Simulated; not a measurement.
# BaTiO3: what the settings do to the optical spectrum

Settings are changed, step by step, from a base run on BaTiO3.

Program: an electronic-structure code. Level of theory: DFT, PBE, plane-wave PAW, default files, scalar-relativistic, independent-particle optical response without local fields. Results are calculated unless marked as measured.

### Step 1. The structure

It takes space group Pm-3m (No. 221, cubic). The conventional cell has a = 4.006 Å, b = 4.006 Å, c = 4.006 Å, α = 90.00°, β = 90.00°, γ = 90.00°. Nearest to Ba lie 12 O at 2.83 Å. Ti has 6 O at 2.00 Å nearest. O has 2 Ti at 2.00 Å and 4 Ba at 2.83 Å nearest. Farther neighbours and most contacts between anions are not listed.

### Step 2. Spectrum

The spectrum is a sum over vertical transitions between filled and empty bands at the fixed density, so many empty bands are needed.

input.yaml

```yaml
crystal:
  lattice:
    - [4.006, 0.0, 0.0]
    - [0.0, 4.006, 0.0]
    - [0.0, 0.0, 4.006]
  atoms:
    - { symbol: Ba, position: [0.5, 0.5, 0.5] }
    - { symbol: Ti, position: [0.0, 0.0, 0.0] }
    - { symbol: O, position: [0.0, 0.0, 0.5] }
    - { symbol: O, position: [0.0, 0.5, 0.0] }
    - { symbol: O, position: [0.5, 0.0, 0.0] }
kpoints:
  mp_grid: { grid: [6, 6, 6] }
scf:
  occupations: { method: fixed }
hamiltonian:
  xc: pbe
  pseudopotentials: { kind: paw }
output:
  optics:
    e_range: [0, 14]
    de: 0.05
    sigma: 0.1
    nscf_kmesh: { grid: [6, 6, 6] }
    bands: { spectra_wanted_up_to: 14 }
```

Run with:

```console
$ dft run input.yaml --threads 4 --pin off --max-ram 8192MiB --backend cpu --events-out ev --progress --plain --runs-dir out
```

Numbers of over 12 decimals in the logs are rounded to 6 here.

The program printed:

```text
[...]
Crystal: 5 atoms, lattice volume = 64.288 Å³
Basis set: ecut = 420 eV, 1237 PW (Γ)
Bands: 25, of which v1, the nominal top of the filled ones, is band 20 counted from 1 (19 counted from 0)
[...]
Space group: Pm-3m (ITA 221), of the structure as read, at distance tolerance 4.0e-5 Å
k-points: 20 of 216
[...]
preconditioner: auto → Resta (q_TF=auto, 2.521 Å⁻¹)  ε∞=5.9  [insulator: Δε(μ)=1.791 eV  Ē_g=11.812 eV  n_scr=18 (ndim 8)  ℏωp=26.2 eV  f_vac=0.000  ε∞_Penn≈5.9]
[...]
SCF 1 converged in 9 iterations: F = -10159.562211 eV  dr2 = 1.75e-12
[...]
SCF converged after 9 iterations
Free energy (F): -10159.562211 eV
[...]
Fermi energy:    10.266221 eV
[...]
(head of the table of spectra)
# eps_inf(xx yy zz) = 6.834473 6.834473 6.834473
# eps_inf_bands = all
# eps_inf_summed_bands(xx yy zz) = 6.601124 6.601124 6.601124
# eps_inf_completed(xx yy zz) = 6.834473 6.834473 6.834473
# k_sum = mesh_cells
# eps2_relative_error = 0.0022
# eps_inf_relative_error = 0.0041
# f_sum_n_eff(xx yy zz) = 22.105734 22.105734 22.105734 of n_electrons = 40.000000
# f_sum_n_eff_momentum_only(xx yy zz) = 19.554793 19.554793 19.554793
# n_bands = 44
# n_bands_set_by = photon_energy
# valid_up_to_ev = 17.132160
# evaluated_top_ev = 77.950000
# all_electron_strengths = true
# band_completion = completed
# lanczos_steps = 21
# wanted_up_to_ev = 14.000000
# change_inside_cells = 0.0049 (estimated)
```

The job ended after 9.5 s (4 threads of Intel Xeon Platinum 8488C (Sapphire Rapids), shared host; peak memory 0.83 GiB).

This step gave:

| Property | Result |
| --- | --- |
| electronic dielectric constant ε∞, mean over x, y and z (by symmetry where fewer were run) | 6.834 |
| absorption onset, first axis (α over 10⁴ cm⁻¹, or the direct gap if that lies higher) | 1.933 eV |
| main peak of Im epsilon, first axis | 4.251 eV |
| photocurrent from vertical transitions in a film 500 nm thick on a perfect mirror (two passes), AM1.5G, no front reflection, all carriers collected | 15.83 mA/cm² |
| least direct gap on the mesh | 1.913 eV |
| bands summed | 44 |
| spectra valid up to | 17.13 eV |
| program's estimate of the k-sum error in Im epsilon | 0.22 % |
| electrons in the f-sum | 22.11 |

The Im ε, any direction by photon energy; read off at these points:

```
photon energy (eV)  Im ε, any direction
             1.500                    0
             1.750              0.00290
             2.000                0.577
             2.250                 1.44
             2.500                 2.53
             2.750                 3.43
             3.000                 4.12
             3.250                 5.34
             3.500                 6.42
             3.750                 7.35
             4.000                 9.59
             4.250                 9.84
             4.500                 5.57
             4.750                 4.70
             5.000                 3.56
             5.250                 2.91
             5.500                 2.77
             5.750                 2.67
             6.000                 2.52
             6.250                 3.05
             6.500                 4.08
             6.750                 4.27
             7.000                 4.64
             7.250                 4.20
             7.500                 3.59
             7.750                 3.51
             8.000                 3.83
             8.250                 4.50
             8.500                 5.07
             8.750                 5.34
             8.800                 5.41
             9.000                 4.80
             9.250                 4.45
             9.500                 4.10
             9.750                 4.47
            10.000                 4.71
            10.250                 4.36
            10.500                 4.45
            10.750                 3.12
            11.000                 3.58
            11.250                 3.03
            11.500                 2.75
            11.750                 3.16
            12.000                 2.68
            12.250                 1.84
            12.500                 1.35
            12.750                 1.21
            13.000                 1.17
            13.250                0.987
            13.500                0.999
            13.750                0.918
```

The most distinct maxima of the Im ε, any direction lie at 4.25, 7.00 and 8.80 eV, the highest at 4.25 eV. 

### Step 3. Scissors of 0.4 eV

A scissors shift moves all empty bands up rigidly, as a cheap stand-in for the quasiparticle correction.

Edit input.yaml of step 2 so:

```diff
@@ -23,2 +23,3 @@
     sigma: 0.1
+    scissors: 0.4
     nscf_kmesh: { grid: [6, 6, 6] }
```

The program printed:

```text
[...]
Crystal: 5 atoms, lattice volume = 64.288 Å³
Basis set: ecut = 420 eV, 1237 PW (Γ)
Bands: 25, of which v1, the nominal top of the filled ones, is band 20 counted from 1 (19 counted from 0)
[...]
k-points: 20 of 216
[...]
SCF 1 converged in 9 iterations: F = -10159.562211 eV  dr2 = 1.75e-12
[...]
SCF converged after 9 iterations
Free energy (F): -10159.562211 eV
[...]
Fermi energy:    10.266221 eV
[...]
(head of the table of spectra)
# eps_inf(xx yy zz) = 6.429287 6.429287 6.429287
# eps_inf_bands = all
# eps_inf_summed_bands(xx yy zz) = 6.166451 6.166451 6.166451
# eps_inf_completed(xx yy zz) = 6.429287 6.429287 6.429287
# k_sum = mesh_cells
# eps2_relative_error = 0.0025
# eps_inf_relative_error = 0.0042
# f_sum_n_eff(xx yy zz) = 21.435152 21.435152 21.435152 of n_electrons = 40.000000
# f_sum_n_eff_momentum_only(xx yy zz) = 18.992601 18.992601 18.992601
# n_bands = 43
# n_bands_set_by = photon_energy
# valid_up_to_ev = 17.027177
# evaluated_top_ev = 78.350000
# all_electron_strengths = true
# band_completion = completed
# lanczos_steps = 21
# wanted_up_to_ev = 14.000000
# change_inside_cells = 0.0049 (estimated)
```

Run time: 9.3 s. Hardware: 4 threads; peak memory 0.83 GiB.

This step gave:

| Property | Result |
| --- | --- |
| electronic dielectric constant ε∞, mean over x, y and z (by symmetry where fewer were run) | 6.429 |
| absorption onset, first axis (α over 10⁴ cm⁻¹, or the direct gap if that lies higher) | 2.318 eV |
| main peak of Im epsilon, first axis | 4.651 eV |
| photocurrent from vertical transitions in a film 500 nm thick on a perfect mirror (two passes), AM1.5G, no front reflection, all carriers collected | 8.402 mA/cm² |
| least direct gap on the mesh | 2.313 eV |
| bands summed | 43 |
| spectra valid up to | 17.03 eV |
| program's estimate of the k-sum error in Im epsilon | 0.25 % |
| electrons in the f-sum | 21.44 |

The runs together. Im ε against photon energy; read off at these points:

```
photon energy (eV)  base run  scissors of 0.4 eV
             1.500         0                   0
             1.750   0.00290                   0
             2.000     0.577                   0
             2.250      1.44              0.0672
             2.500      2.53               0.952
             2.750      3.43                1.79
             3.000      4.12                3.22
             3.250      5.34                3.39
             3.500      6.42                4.63
             3.750      7.35                5.95
             4.000      9.59                6.72
             4.250      9.84                8.06
             4.500      5.57                9.73
             4.650      5.06                9.84
             4.750      4.70                8.90
             5.000      3.56                5.10
             5.250      2.91                4.22
             5.500      2.77                3.23
             5.750      2.67                2.85
             6.000      2.52                2.72
             6.250      3.05                2.66
             6.500      4.08                2.46
             6.750      4.27                3.67
             7.000      4.64                4.11
             7.250      4.20                4.37
             7.500      3.59                4.50
             7.750      3.51                4.04
             8.000      3.83                3.44
             8.250      4.50                3.60
             8.500      5.07                4.10
             8.750      5.34                4.77
             8.800      5.41                4.94
             9.000      4.80                5.01
             9.200      4.64                5.42
             9.250      4.45                5.38
             9.500      4.10                4.68
             9.750      4.47                4.13
            10.000      4.71                4.13
            10.250      4.36                4.82
            10.500      4.45                4.52
            10.750      3.12                4.34
            11.000      3.58                3.85
            11.250      3.03                3.17
            11.500      2.75                3.40
            11.750      3.16                2.87
            12.000      2.68                2.90
            12.250      1.84                3.10
            12.500      1.35                2.24
            12.750      1.21                1.61
            13.000      1.17                1.24
            13.250     0.987                1.23
            13.500     0.999                1.07
            13.750     0.918                   -
```

ε∞ goes from 6.83 to 6.43, the least direct gap goes from 1.91 to 2.31 eV, the onset goes from 1.93 to 2.32 eV and the main peak goes from 4.25 to 4.65 eV, at about the same cost.

### Step 4. Scissors of 0.8 eV

Edit input.yaml of step 3 so:

```diff
@@ -23,3 +23,3 @@
     sigma: 0.1
-    scissors: 0.4
+    scissors: 0.8
     nscf_kmesh: { grid: [6, 6, 6] }
```

The program printed:

```text
[...]
Crystal: 5 atoms, lattice volume = 64.288 Å³
Basis set: ecut = 420 eV, 1237 PW (Γ)
Bands: 25, of which v1, the nominal top of the filled ones, is band 20 counted from 1 (19 counted from 0)
[...]
k-points: 20 of 216
[...]
SCF 1 converged in 9 iterations: F = -10159.562211 eV  dr2 = 1.75e-12
[...]
SCF converged after 9 iterations
Free energy (F): -10159.562211 eV
[...]
Fermi energy:    10.266221 eV
[...]
(head of the table of spectra)
# eps_inf(xx yy zz) = 6.089363 6.089363 6.089363
# eps_inf_bands = all
# eps_inf_summed_bands(xx yy zz) = 5.798816 5.798816 5.798816
# eps_inf_completed(xx yy zz) = 6.089363 6.089363 6.089363
# k_sum = mesh_cells
# eps2_relative_error = 0.0027
# eps_inf_relative_error = 0.0042
# f_sum_n_eff(xx yy zz) = 20.799961 20.799961 20.799961 of n_electrons = 40.000000
# f_sum_n_eff_momentum_only(xx yy zz) = 18.455254 18.455254 18.455254
# n_bands = 42
# n_bands_set_by = photon_energy
# valid_up_to_ev = 17.291975
# evaluated_top_ev = 76.550000
# all_electron_strengths = true
# band_completion = completed
# lanczos_steps = 21
# wanted_up_to_ev = 14.000000
# change_inside_cells = 0.0049 (estimated)
```

The job ended after 9.2 s (4 threads; peak memory 0.8 GiB; 34 s of CPU time).

Numbers from this step:

| Item | Value |
| --- | --- |
| electronic dielectric constant ε∞, mean over x, y and z (by symmetry where fewer were run) | 6.089 |
| absorption onset, first axis (α over 10⁴ cm⁻¹, or the direct gap if that lies higher) | 2.713 eV |
| main peak of Im epsilon, first axis | 5.051 eV |
| photocurrent from vertical transitions in a film 500 nm thick on a perfect mirror (two passes), AM1.5G, no front reflection, all carriers collected | 3.715 mA/cm² |
| least direct gap on the mesh | 2.713 eV |
| bands summed | 42 |
| spectra valid up to | 17.29 eV |
| program's estimate of the k-sum error in Im epsilon | 0.27 % |
| electrons in the f-sum | 20.80 |

The runs together. Im ε against photon energy; read off at these points:

```
photon energy (eV)  base run  scissors of 0.8 eV
              1.50         0                   0
              2.00     0.577                   0
              2.50      2.53              3.2e-4
              3.00      4.12                1.28
              3.50      6.42                3.48
              4.00      9.59                5.06
              4.25      9.84                6.29
              4.50      5.57                7.11
              5.00      3.56                9.67
              5.50      2.77                4.93
              6.00      2.52                2.99
              6.50      4.08                2.69
              7.00      4.64                2.76
              7.50      3.59                4.24
              8.00      3.83                4.28
              8.50      5.07                3.47
              8.80      5.41                3.83
              9.00      4.80                4.39
              9.50      4.10                5.20
              9.60      4.13                5.41
             10.00      4.71                4.64
             10.50      4.45                4.25
             11.00      3.58                4.41
             11.50      2.75                3.26
             12.00      2.68                3.14
             12.50      1.35                3.10
             13.00      1.17                1.94
             13.50     0.999                1.20
```

ε∞ goes from 6.83 to 6.09, the least direct gap goes from 1.91 to 2.71 eV, the onset goes from 1.93 to 2.71 eV and the main peak goes from 4.25 to 5.05 eV, at about the same cost.

### Step 5. Scissors of 1.2 eV

The gap is opened by hand; the transitions move up and the static response falls.

Edit input.yaml of step 4 so:

```diff
@@ -23,3 +23,3 @@
     sigma: 0.1
-    scissors: 0.8
+    scissors: 1.2
     nscf_kmesh: { grid: [6, 6, 6] }
```

The program printed:

```text
[...]
Crystal: 5 atoms, lattice volume = 64.288 Å³
Basis set: ecut = 420 eV, 1237 PW (Γ)
Bands: 25, of which v1, the nominal top of the filled ones, is band 20 counted from 1 (19 counted from 0)
[...]
k-points: 20 of 216
[...]
SCF 1 converged in 9 iterations: F = -10159.562211 eV  dr2 = 1.75e-12
[...]
SCF converged after 9 iterations
Free energy (F): -10159.562211 eV
[...]
Fermi energy:    10.266221 eV
[...]
(head of the table of spectra)
# eps_inf(xx yy zz) = 5.797300 5.797300 5.797300
# eps_inf_bands = all
# eps_inf_summed_bands(xx yy zz) = 5.511004 5.511004 5.511004
# eps_inf_completed(xx yy zz) = 5.797300 5.797300 5.797300
# k_sum = mesh_cells
# eps2_relative_error = 0.0027
# eps_inf_relative_error = 0.0042
# f_sum_n_eff(xx yy zz) = 20.799961 20.799961 20.799961 of n_electrons = 40.000000
# f_sum_n_eff_momentum_only(xx yy zz) = 18.455254 18.455254 18.455254
# n_bands = 42
# n_bands_set_by = photon_energy
# valid_up_to_ev = 17.691975
# evaluated_top_ev = 76.950000
# all_electron_strengths = true
# band_completion = completed
# lanczos_steps = 17
# wanted_up_to_ev = 14.000000
# change_inside_cells = 0.0043 (estimated)
```

Run time: 8.8 s. Hardware: 4 threads; peak memory 0.81 GiB.

Read-outs, printed or worked out from the files:

- electronic dielectric constant ε∞, mean over x, y and z (by symmetry where fewer were run): 5.797
- absorption onset, first axis (α over 10⁴ cm⁻¹, or the direct gap if that lies higher): 3.113 eV
- main peak of Im epsilon, first axis: 5.451 eV
- photocurrent from vertical transitions in a film 500 nm thick on a perfect mirror (two passes), AM1.5G, no front reflection, all carriers collected: 1.279 mA/cm²
- least direct gap on the mesh: 3.113 eV
- spectra valid up to: 17.69 eV

The runs together. The Im ε by photon energy; read off at these points:

```
photon energy (eV)  base run  scissors of 1.2 eV
              1.50         0                   0
              2.00     0.577                   0
              2.50      2.53                   0
              3.00      4.12              0.0170
              3.50      6.42                1.61
              4.00      9.59                3.38
              4.25      9.84                4.40
              4.50      5.57                5.66
              5.00      3.56                7.66
              5.50      2.77                9.69
              6.00      2.52                4.45
              6.50      4.08                2.86
              7.00      4.64                2.66
              7.50      3.59                3.37
              8.00      3.83                4.30
              8.50      5.07                4.13
              8.80      5.41                3.44
              9.00      4.80                3.55
              9.50      4.10                4.62
             10.00      4.71                5.41
             10.50      4.45                4.26
             11.00      3.58                4.70
             11.50      2.75                4.33
             12.00      2.68                3.09
             12.50      1.35                2.94
             13.00      1.17                3.16
             13.50     0.999                1.73
```

ε∞ goes from 6.83 to 5.80, the least direct gap goes from 1.91 to 3.11 eV, the onset goes from 1.93 to 3.11 eV and the main peak goes from 4.25 to 5.45 eV, at about the same cost.

[end of part 1 of 2]

[Logs are printed without paths, hosts, clocks, repeated set-up lines and the standing remarks that a program may print on its own settings, such as how far it seeks lower states.]

[Hosts, paths, dates, database ids (printed as entryN), source tags and the programs' standing remarks are cut or masked in the printed files.]
